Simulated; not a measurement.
# V_O in CaO (Fm-3m), charge 0

How does the lattice of CaO (Fm-3m) respond to V_O at charge 0, and which states lie at the filling edge? The model is a cell of 64 host atoms with 1 O taken out.

Main program and level: unnamed code; plane-wave PAW DFT, r2SCAN; relaxation and single points of a defect supercell.

### 1. The structure

The cell holds 63 atoms: 32 Ca and 31 O. Cell: a = 9.591 Å, b = 9.591 Å, c = 9.591 Å, α = 90.0°, β = 90.0°, γ = 90.0°. It derives from CaO (space group Fm-3m). Nearest the centre at fractional (0.250, 0.500, 0.500): Ca28 at 2.40 Å, Ca56 at 2.40 Å, Ca25 at 2.40 Å, Ca12 at 2.40 Å, Ca19 at 2.40 Å, Ca27 at 2.40 Å, O30 at 3.39 Å, O61 at 3.39 Å.

The host's dielectric constants go in as inputs: 3.85 for the electrons alone, 16.67 with the ions, computed on the host (DFPT, PBEsol, on the r2SCAN cell), and a cell off the functional's own equilibrium shifts the ionic part.

The cell's shortest repeat is 9.6 Å.

### 2. Relaxing the atoms, r2SCAN

Random displacements of about 0.05 Å break the site symmetry at the start, so that the relaxation can reach a distorted minimum if there is one. Forces are taken at one point at (¼, ¼, ¼).

Contents of q0.relax/input.yaml:

```yaml
crystal:
  lattice:
    - [9.59076955, 0.0, 0.0]
    - [0.0, 9.59076955, 0.0]
    - [0.0, 0.0, 9.59076955]
  atoms:
    - { symbol: Ca, position: [0.0, 0.0, 0.0] }
    - { symbol: Ca, position: [0.0, 0.25, 0.25] }
    - { symbol: Ca, position: [0.25, 0.0, 0.25] }
    - { symbol: Ca, position: [0.25, 0.25, 0.0] }
    - { symbol: O, position: [0.0, 0.0, 0.25] }
    - { symbol: O, position: [0.0, 0.25, 0.0] }
    - { symbol: O, position: [0.25, 0.0, 0.0] }
    - { symbol: O, position: [0.25, 0.25, 0.25] }
    - { symbol: Ca, position: [0.0, 0.0, 0.5] }
    - { symbol: Ca, position: [0.0, 0.25, 0.75] }
    - { symbol: Ca, position: [0.25, 0.0, 0.75] }
    - { symbol: Ca, position: [0.25, 0.25, 0.5] }
    - { symbol: O, position: [0.0, 0.0, 0.75] }
    - { symbol: O, position: [0.0, 0.25, 0.5] }
    - { symbol: O, position: [0.25, 0.0, 0.5] }
    - { symbol: O, position: [0.25, 0.25, 0.75] }
    - { symbol: Ca, position: [0.0, 0.5, 0.0] }
    - { symbol: Ca, position: [0.0, 0.75, 0.25] }
    - { symbol: Ca, position: [0.25, 0.5, 0.25] }
    - { symbol: Ca, position: [0.25, 0.75, 0.0] }
    - { symbol: O, position: [0.0, 0.5, 0.25] }
    - { symbol: O, position: [0.0, 0.75, 0.0] }
    - { symbol: O, position: [0.25, 0.5, 0.0] }
    - { symbol: O, position: [0.25, 0.75, 0.25] }
    - { symbol: Ca, position: [0.0, 0.5, 0.5] }
    - { symbol: Ca, position: [0.0, 0.75, 0.75] }
    - { symbol: Ca, position: [0.25, 0.5, 0.75] }
    - { symbol: Ca, position: [0.25, 0.75, 0.5] }
    - { symbol: O, position: [0.0, 0.5, 0.75] }
    - { symbol: O, position: [0.0, 0.75, 0.5] }
    - { symbol: O, position: [0.25, 0.75, 0.75] }
    - { symbol: Ca, position: [0.5, 0.0, 0.0] }
    - { symbol: Ca, position: [0.5, 0.25, 0.25] }
    - { symbol: Ca, position: [0.75, 0.0, 0.25] }
    - { symbol: Ca, position: [0.75, 0.25, 0.0] }
    - { symbol: O, position: [0.5, 0.0, 0.25] }
    - { symbol: O, position: [0.5, 0.25, 0.0] }
    - { symbol: O, position: [0.75, 0.0, 0.0] }
    - { symbol: O, position: [0.75, 0.25, 0.25] }
    - { symbol: Ca, position: [0.5, 0.0, 0.5] }
    - { symbol: Ca, position: [0.5, 0.25, 0.75] }
    - { symbol: Ca, position: [0.75, 0.0, 0.75] }
    - { symbol: Ca, position: [0.75, 0.25, 0.5] }
    - { symbol: O, position: [0.5, 0.0, 0.75] }
    - { symbol: O, position: [0.5, 0.25, 0.5] }
    - { symbol: O, position: [0.75, 0.0, 0.5] }
    - { symbol: O, position: [0.75, 0.25, 0.75] }
    - { symbol: Ca, position: [0.5, 0.5, 0.0] }
    - { symbol: Ca, position: [0.5, 0.75, 0.25] }
    - { symbol: Ca, position: [0.75, 0.5, 0.25] }
    - { symbol: Ca, position: [0.75, 0.75, 0.0] }
    - { symbol: O, position: [0.5, 0.5, 0.25] }
    - { symbol: O, position: [0.5, 0.75, 0.0] }
    - { symbol: O, position: [0.75, 0.5, 0.0] }
    - { symbol: O, position: [0.75, 0.75, 0.25] }
    - { symbol: Ca, position: [0.5, 0.5, 0.5] }
    - { symbol: Ca, position: [0.5, 0.75, 0.75] }
    - { symbol: Ca, position: [0.75, 0.5, 0.75] }
    - { symbol: Ca, position: [0.75, 0.75, 0.5] }
    - { symbol: O, position: [0.5, 0.5, 0.75] }
    - { symbol: O, position: [0.5, 0.75, 0.5] }
    - { symbol: O, position: [0.75, 0.5, 0.5] }
    - { symbol: O, position: [0.75, 0.75, 0.75] }
  host:
    repeats: [2, 2, 2]
    atoms:
      - { symbol: Ca, position: [0.0, 0.0, 0.0] }
      - { symbol: Ca, position: [0.0, 0.5, 0.5] }
      # ... 6 more atoms of the perfect host
basis:
  ecutwfc: 500
  xc_grid: 2
hamiltonian:
  xc: r2scan
  pseudopotentials: { kind: paw, paw: { folder: soft_1 } }
kpoints:
  mp_grid: { grid: [1, 1, 1], shift: [0.25, 0.25, 0.25] }
scf:
  occupations: { method: fixed }
  max_iter: 100
output:
  forces: true
  charged_corrections:
    epsilon: 3.85
    static_epsilon: 16.67
    defect_position: [0.25, 0.5, 0.5]
relax:
  f_tol: 0.02
  max_steps: 80
  random_displacement: { amplitude: 0.05, seed: 3883 }
checkpoint:
  write: "../q0.relax.run"
  compress: false
  write_wavefunctions: true
  write_every: 100000
```

Run with:

```console
> dft run input.yaml --threads 4 --pin off --max-ram 15073MiB --backend cpu --events-out ev --progress --plain --runs-dir out
```

Numbers of over 12 decimals in the logs are rounded to 6 here.

The program printed:

```text
[... repeated set-up lines and file paths are left out, and long positions are rounded to six places ...]
Engine: dft, aarch64-unknown-linux-gnu
Pseudopotentials: kind: paw
Pseudopotential: Ca, paw, valence charge 10, recommended cutoff 500 eV (meta_gga), soft_1/Ca.paw
Pseudopotential: O, paw, valence charge 6, recommended cutoff 500 eV (meta_gga), soft_1/O.paw
Functional definition: r2SCAN
  parameter k0 = 0.174
  parameter k1 = 0.065
  parameter a1 = 4.9479
  exchange = r2scan_x(k0 = k0, k1 = k1, a1 = a1)
  correlation = r2scan_c
Crystal: 63 atoms, lattice volume = 882.186 Å³
Basis set: ecut = 500 eV, 22335 PW (Γ), exchange–correlation on 144×144×144 points (8 copies of the dense FFT grid, shifted against one another)
Bands: 316, of which v1, the nominal top of the filled ones, is band 253 counted from 1 (252 counted from 0)
Symmetry: 1 space group operations
k-points: 1
Non-local potential: Ca, projectors of the file, l = 0: 3, l = 1: 2, l = 2: 2
Non-local potential: O, projectors of the file, l = 0: 2, l = 1: 2, l = 2: 1
PAW form: soft (Blöchl's): semilocal exchange-correlation on the pseudo side does not see the compensation charge
PAW frozen core: Ca, regenerated for the run's functional (the file was generated under x = pbe(κ = 0.804, μ = 0.219515), c = pbe(β = 0.066725))
PAW frozen core: O, regenerated for the run's functional (the file was generated under x = pbe(κ = 0.804, μ = 0.219515), c = pbe(β = 0.066725))
PAW one-centre angular grid: Ca, 302 points (default); XC on 160 Gauss nodes
PAW one-centre angular grid: O, 302 points (default); XC on 160 Gauss nodes
Initial density: superposition of atomic densities (chi_scale 0.1, normalization cell, long waves kept (reshape's long-wave potential 0.39 eV rms))
Initial wavefunctions: pseudopotential atomic-orbital guess
Functional: x = r2scan, c = r2scan; τ floored in thin density (d = 2e-4 eV/Å³)
SCF iter   1: F=—  HF=-76043.797275 eV  |F-HF|=—  |Δ(HF+E_count)|=         —  Δρ=9.07e-2  dr2=6.83e1  dr2_τ=1.45e0  ethr=3.10e-3  ⟨swp⟩=6.0  Hψ=993  notcnv=0  defer=57
preconditioner: auto → Resta (q_TF=auto, 2.487 Å⁻¹)  ε∞=3.1  [insulator: Δε(μ)=2.348 eV  Ē_g=17.968 eV  n_scr=250 (ndim 8)  ℏωp=26.3 eV  f_vac=0.000  ε∞_Penn≈3.1]
SCF iter   2: F=—  HF=-76036.502180 eV  |F-HF|=—  |Δ(HF+E_count)|=    7.30e0  Δρ=3.81e-2  dr2=1.41e1  dr2_τ=2.24e0  ethr=3.10e-3  ⟨swp⟩=3.0  Hψ=603  notcnv=0  defer=61
SCF iter   3: F=—  HF=-76035.794838 eV  |F-HF|=—  |Δ(HF+E_count)|=   7.07e-1  Δρ=1.80e-2  dr2=3.15e0  dr2_τ=1.88e-1  ethr=2.79e-3  ⟨swp⟩=2.0  Hψ=419  notcnv=0  defer=60
SCF iter   4: F=—  HF=-76036.952475 eV  |F-HF|=—  |Δ(HF+E_count)|=    1.16e0  Δρ=4.47e-3  dr2=1.44e-1  dr2_τ=1.30e-2  ethr=6.23e-4  ⟨swp⟩=3.0  Hψ=597  notcnv=0  defer=60
SCF iter   5: F=—  HF=-76037.003145 eV  |F-HF|=—  |Δ(HF+E_count)|=   5.07e-2  Δρ=1.65e-3  dr2=1.91e-2  dr2_τ=2.32e-3  ethr=2.85e-5  ⟨swp⟩=4.0  Hψ=394  notcnv=0  defer=61
SCF iter   6: F=—  HF=-76037.000931 eV  |F-HF|=—  |Δ(HF+E_count)|=   2.21e-3  Δρ=5.32e-4  dr2=1.76e-3  dr2_τ=2.78e-4  ethr=3.77e-6  ⟨swp⟩=2.0  Hψ=465  notcnv=0  defer=61
SCF iter   7: F=—  HF=-76037.002936 eV  |F-HF|=—  |Δ(HF+E_count)|=   2.00e-3  Δρ=1.15e-4  dr2=7.41e-5  dr2_τ=1.17e-5  ethr=3.47e-7  ⟨swp⟩=2.0  Hψ=386  notcnv=0  defer=61
SCF iter   8: F=-76037.003000 eV  HF=-76037.003003 eV  |F-HF|=3.09e-6  |Δ(HF+E_count)|=   6.71e-5  Δρ=3.25e-5  dr2=7.33e-6  dr2_τ=8.38e-7  ethr=1.98e-9  ⟨swp⟩=5.0  Hψ=988  notcnv=0
SCF 1 converged in 8 iterations: F = -76037.003000 eV  dr2 = 7.33e-6
  greatest PAW one-centre occupation: 0.995 electrons in one spin orbital (limit 2), on the Ca atom at site 26 (counted from 0), in its partial waves of l = 0
relax step   1: F+E_penalty+E_count = -76037.00300025 eV  Δ(F+E_penalty+E_count) = +0.000e0 eV  max|allowed force component| = 8.836e-1 eV/Å  Δτ_max = 0.0000 Å  (8 SCF iters, dr2 threshold 1.00e-5 eV, accepted)
[... the SCF cycles and remarks between the steps are left out from here to the last step ...]
relax step   2: F+E_penalty+E_count = -76037.09636200 eV  Δ(F+E_penalty+E_count) = -9.336e-2 eV  max|allowed force component| = 1.216e0 eV/Å  Δτ_max = 0.1967 Å  (6 SCF iters, dr2 threshold 4.88e-5 eV, accepted)
relax step   3: F+E_penalty+E_count = -76037.72382802 eV  Δ(F+E_penalty+E_count) = -6.275e-1 eV  max|allowed force component| = 4.841e-2 eV/Å  Δτ_max = 0.1077 Å  (6 SCF iters, dr2 threshold 9.25e-5 eV, accepted)
relax step   4: F+E_penalty+E_count = -76037.72383179 eV  Δ(F+E_penalty+E_count) = -3.772e-6 eV  max|allowed force component| = 4.941e-2 eV/Å  Δτ_max = 0.0000 Å  (4 SCF iters, accepted)
SCF iter   1: F=—  HF=-76037.721136 eV  |F-HF|=—  |Δ(HF+E_count)|=         —  Δρ=4.09e-4  dr2=1.04e-3  dr2_τ=1.98e-2  ethr=4.59e-6  ⟨swp⟩=5.0  Hψ=565  notcnv=0  defer=60
SCF iter   2: F=—  HF=-76037.724435 eV  |F-HF|=—  |Δ(HF+E_count)|=   3.30e-3  Δρ=1.90e-4  dr2=2.63e-4  dr2_τ=2.79e-5  ethr=2.05e-7  ⟨swp⟩=2.0  Hψ=594  notcnv=0  defer=60
SCF iter   3: F=—  HF=-76037.724397 eV  |F-HF|=—  |Δ(HF+E_count)|=   3.80e-5  Δρ=8.01e-5  dr2=3.95e-5  dr2_τ=7.83e-6  ethr=5.19e-8  ⟨swp⟩=2.0  Hψ=480  notcnv=0  defer=60
SCF iter   4: F=—  HF=-76037.725821 eV  |F-HF|=—  |Δ(HF+E_count)|=   1.42e-3  Δρ=2.77e-5  dr2=3.96e-6  dr2_τ=9.39e-7  ethr=7.81e-9  ⟨swp⟩=2.0  Hψ=384  notcnv=0  defer=57
SCF iter   5: F=—  HF=-76037.725824 eV  |F-HF|=—  |Δ(HF+E_count)|=   2.49e-6  Δρ=8.76e-6  dr2=4.99e-7  dr2_τ=9.79e-8  ethr=7.84e-10  ⟨swp⟩=2.0  Hψ=450  notcnv=0  defer=57
SCF iter   6: F=-76037.725824 eV  HF=-76037.725824 eV  |F-HF|=2.19e-8  |Δ(HF+E_count)|=   2.34e-7  Δρ=2.29e-6  dr2=2.38e-8  dr2_τ=3.84e-9  ethr=1.98e-11  ⟨swp⟩=4.0  Hψ=842  notcnv=0
SCF 5 converged in 6 iterations: F = -76037.725824 eV  dr2 = 2.38e-8
relax step   5: F+E_penalty+E_count = -76037.72582380 eV  Δ(F+E_penalty+E_count) = -1.992e-3 eV  max|allowed force component| = 3.897e-3 eV/Å  Δτ_max = 0.0057 Å  (6 SCF iters, accepted)
NSCF: frozen V_eff on 1 k-points
the band table was solved once a step of the walk had ended and its energy, with any forces and stress, was formed, with the checks that follow a solve (1402 applications of the Hamiltonian). They found nothing against the state; [...]
iter 1 solved again at ethr=4.69e-12 eV; its pass at ethr=3.10e-3 eV (dr2=2.37e-8 eV) is discarded
SCF iter   1: F=—  HF=-76037.725824 eV  |F-HF|=—  |Δ(HF+E_count)|=         —  Δρ=2.29e-6  dr2=2.38e-8  dr2_τ=3.84e-9  ethr=4.69e-12  ⟨swp⟩=1.0  Hψ=879  notcnv=0
SCF iter   2: F=-76037.725824 eV  HF=-76037.725824 eV  |F-HF|=8.61e-9  |Δ(HF+E_count)|=   1.61e-8  Δρ=1.33e-6  dr2=8.87e-9  dr2_τ=1.44e-9  ethr=4.69e-12  ⟨swp⟩=3.0  Hψ=574  notcnv=0
SCF 6 converged in 2 iterations: F = -76037.725824 eV  dr2 = 8.87e-9
NSCF: frozen V_eff on 1 k-points
the band table was solved once a step of the walk had ended and its energy, with any forces and stress, was formed, with the checks that follow a solve (939 applications of the Hamiltonian). They found nothing against the state; [...]
SCF converged after 2 iterations
Free energy (F): -76037.725824 eV
Harris-Foulkes:  -76037.725824 eV  (|F-HF|=8.61e-9)
Internal energy: -76037.725824 eV  (E = F + TS)
E sigma→0 (E₀):  -76037.725824 eV
Fermi energy:    10.595001 eV
--- Per-component energies (eV) ---
  E_band       = -3657.048465
  E_kinetic    = 13486.922428
  E_local      = -28672.700036  (includes V_loc(G=0)·N_el)
  E_nonlocal   = 4471.071600
  E_hartree    = 9570.923969
  E_xc         = -6333.055134
  E_vxc        = -9016.200643  (∫ρ·V_xc dr)
  E_paw        = -32981.675155  (= ΣΔE_a)
  E_vpaw       = -3621.107592  (= ΣTr[D̂ρ^β])
  E_aug_tail   = 0.008278  (compensation charges beyond the density's cutoff)
  E_vtau       = 553.109365  (kinetic-family band-sum trace: ∫τ·v_τ [+ j·A + Jᵃ·Aᵃ] dr)
  E_ewald      = -35571.170303
  E_core_change = -8.051472  (= ΣΔE_core)
  E_smearing   = -0.000000  (= −TS)
  E_closure    = 0.000000  (closes the sum)
  Σ components = -76037.725824   (vs F -76037.725824, Δ=0.00e0)
--- Forces (eV/Å), atoms counted from 1 ---
  atom   1  Ca     0.00153699     0.00169905    -0.00022883
  atom   2  Ca     0.00109135     0.00228469     0.00203519
  [... 9 atoms left out ...]
  atom  12  Ca     0.00148820     0.00105923     0.00054604
  [... 6 atoms left out ...]
  atom  19  Ca    -0.00202688     0.00381964     0.00094207
  [... 4 atoms left out ...]
  atom  24  O      0.00015978     0.00437679    -0.00242606
  atom  25  Ca    -0.00006881     0.00090391     0.00008984
  [... 1 atom left out ...]
  atom  27  Ca     0.00140726     0.00312574     0.00148987
  atom  28  Ca    -0.00003778     0.00108010     0.00093491
  atom  29  O     -0.00150913     0.00146239     0.00342353
  atom  30  O     -0.00258964     0.00476403     0.00062160
  atom  31  O      0.00036322     0.00447951     0.00235390
  [... 24 atoms left out ...]
  atom  56  Ca     0.00090894     0.00271166     0.00461461
  [... 7 atoms left out ...]
  max |Σ_I F_I| component: 1.31e-1 eV/Å
--- Band table (eV) ---
  k-point 0: bands = ["-31.6698", "-31.6363", "-31.6362", "-31.6342", [... 308 left out ...] "15.5255", "15.5256", "15.5649", "15.5667"]
--- Relaxed structure (5 steps of the walk, 5 accepted, 0 SCFs on fresh bases) ---
  F+E_penalty+E_count = -76037.72582380 eV   max|allowed force component| = 3.897e-3 eV/Å
  atoms:
    - { symbol: Ca, position: [-0.000355, -0.000352, -0.000106] }
    - { symbol: Ca, position: [0.000105, 0.249830, 0.250041] }
    [... 9 atoms left out ...]
    - { symbol: Ca, position: [0.249814, 0.244217, 0.499782] }
    [... 6 atoms left out ...]
    - { symbol: Ca, position: [0.249867, 0.499518, 0.244470] }
    [... 4 atoms left out ...]
    - { symbol: O, position: [0.249941, 0.750544, 0.248970] }
    - { symbol: Ca, position: [-0.005432, 0.499569, 0.499788] }
    [... 1 atom left out ...]
    - { symbol: Ca, position: [0.250027, 0.499739, 0.755209] }
    - { symbol: Ca, position: [0.250050, 0.754975, 0.499982] }
    - { symbol: O, position: [-0.000993, 0.499665, 0.750782] }
    - { symbol: O, position: [-0.000980, 0.750555, 0.499890] }
    - { symbol: O, position: [0.249997, 0.750607, 0.750860] }
    [... 24 atoms left out ...]
    - { symbol: Ca, position: [0.505291, 0.499747, 0.499922] }
    [... 7 atoms left out ...]
```

Elapsed: 1.8 min, on 4 threads of Arm Neoverse V2, shared host; peak memory 2.2 GiB; 6.8 min of CPU time.

Relaxation path:

```tsv
step	energy less that of the first step (eV)	largest force component (eV/Å)
1	0.0000	0.8836
2	-0.0934	1.2164
3	-0.7208	0.0484
4	-0.7208	0.0494
5	-0.7228	0.0039
```

The atoms that moved most (Å, from the sites as typed, ahead of the random displacement, the mean shift of all atoms taken out):

```tsv
atom	dx	dy	dz	length
Ca12	-0.001	-0.052	-0.001	0.052
Ca19	-0.001	-0.001	-0.052	0.052
Ca25	-0.051	-0.001	-0.001	0.052
Ca56	0.051	0.001	0.000	0.051
Ca27	0.001	0.001	0.051	0.051
Ca28	0.001	0.051	0.001	0.051
O8	-0.001	-0.010	-0.009	0.013
O31	0.001	0.009	0.009	0.013
```

The largest force component ends at 0.0039 eV/Å, within the tolerance of 0.02 eV/Å. The energy fell by 0.72 eV, counted from the randomly displaced start.

Neighbours of the ideal centre at the end:

```tsv
atom	distance (Å)
Ca28	2.445
Ca27	2.448
Ca56	2.448
Ca25	2.450
Ca19	2.451
Ca12	2.453
O31	3.401
O61	3.401
O30	3.401
O24	3.402
O60	3.402
O29	3.403
O52	3.404
O21	3.405
O16	3.405
O45	3.405
```

(Part 1 of 2 ends here.)

[Logs are printed without paths, hosts, clocks, repeated set-up lines and the standing remarks that a program may print on its own settings, such as how far it seeks lower states.]

[Hosts, paths, dates, database ids (printed as entryN), source tags and the programs' standing remarks are cut or masked in the printed files.]

[A defect's name tells the site on which it was built; relaxed atoms can leave that site.]

[For some hosts the program warned that the k-mesh of the response run may be too coarse for force constants and the static dielectric constant; such warnings are not shown here.]
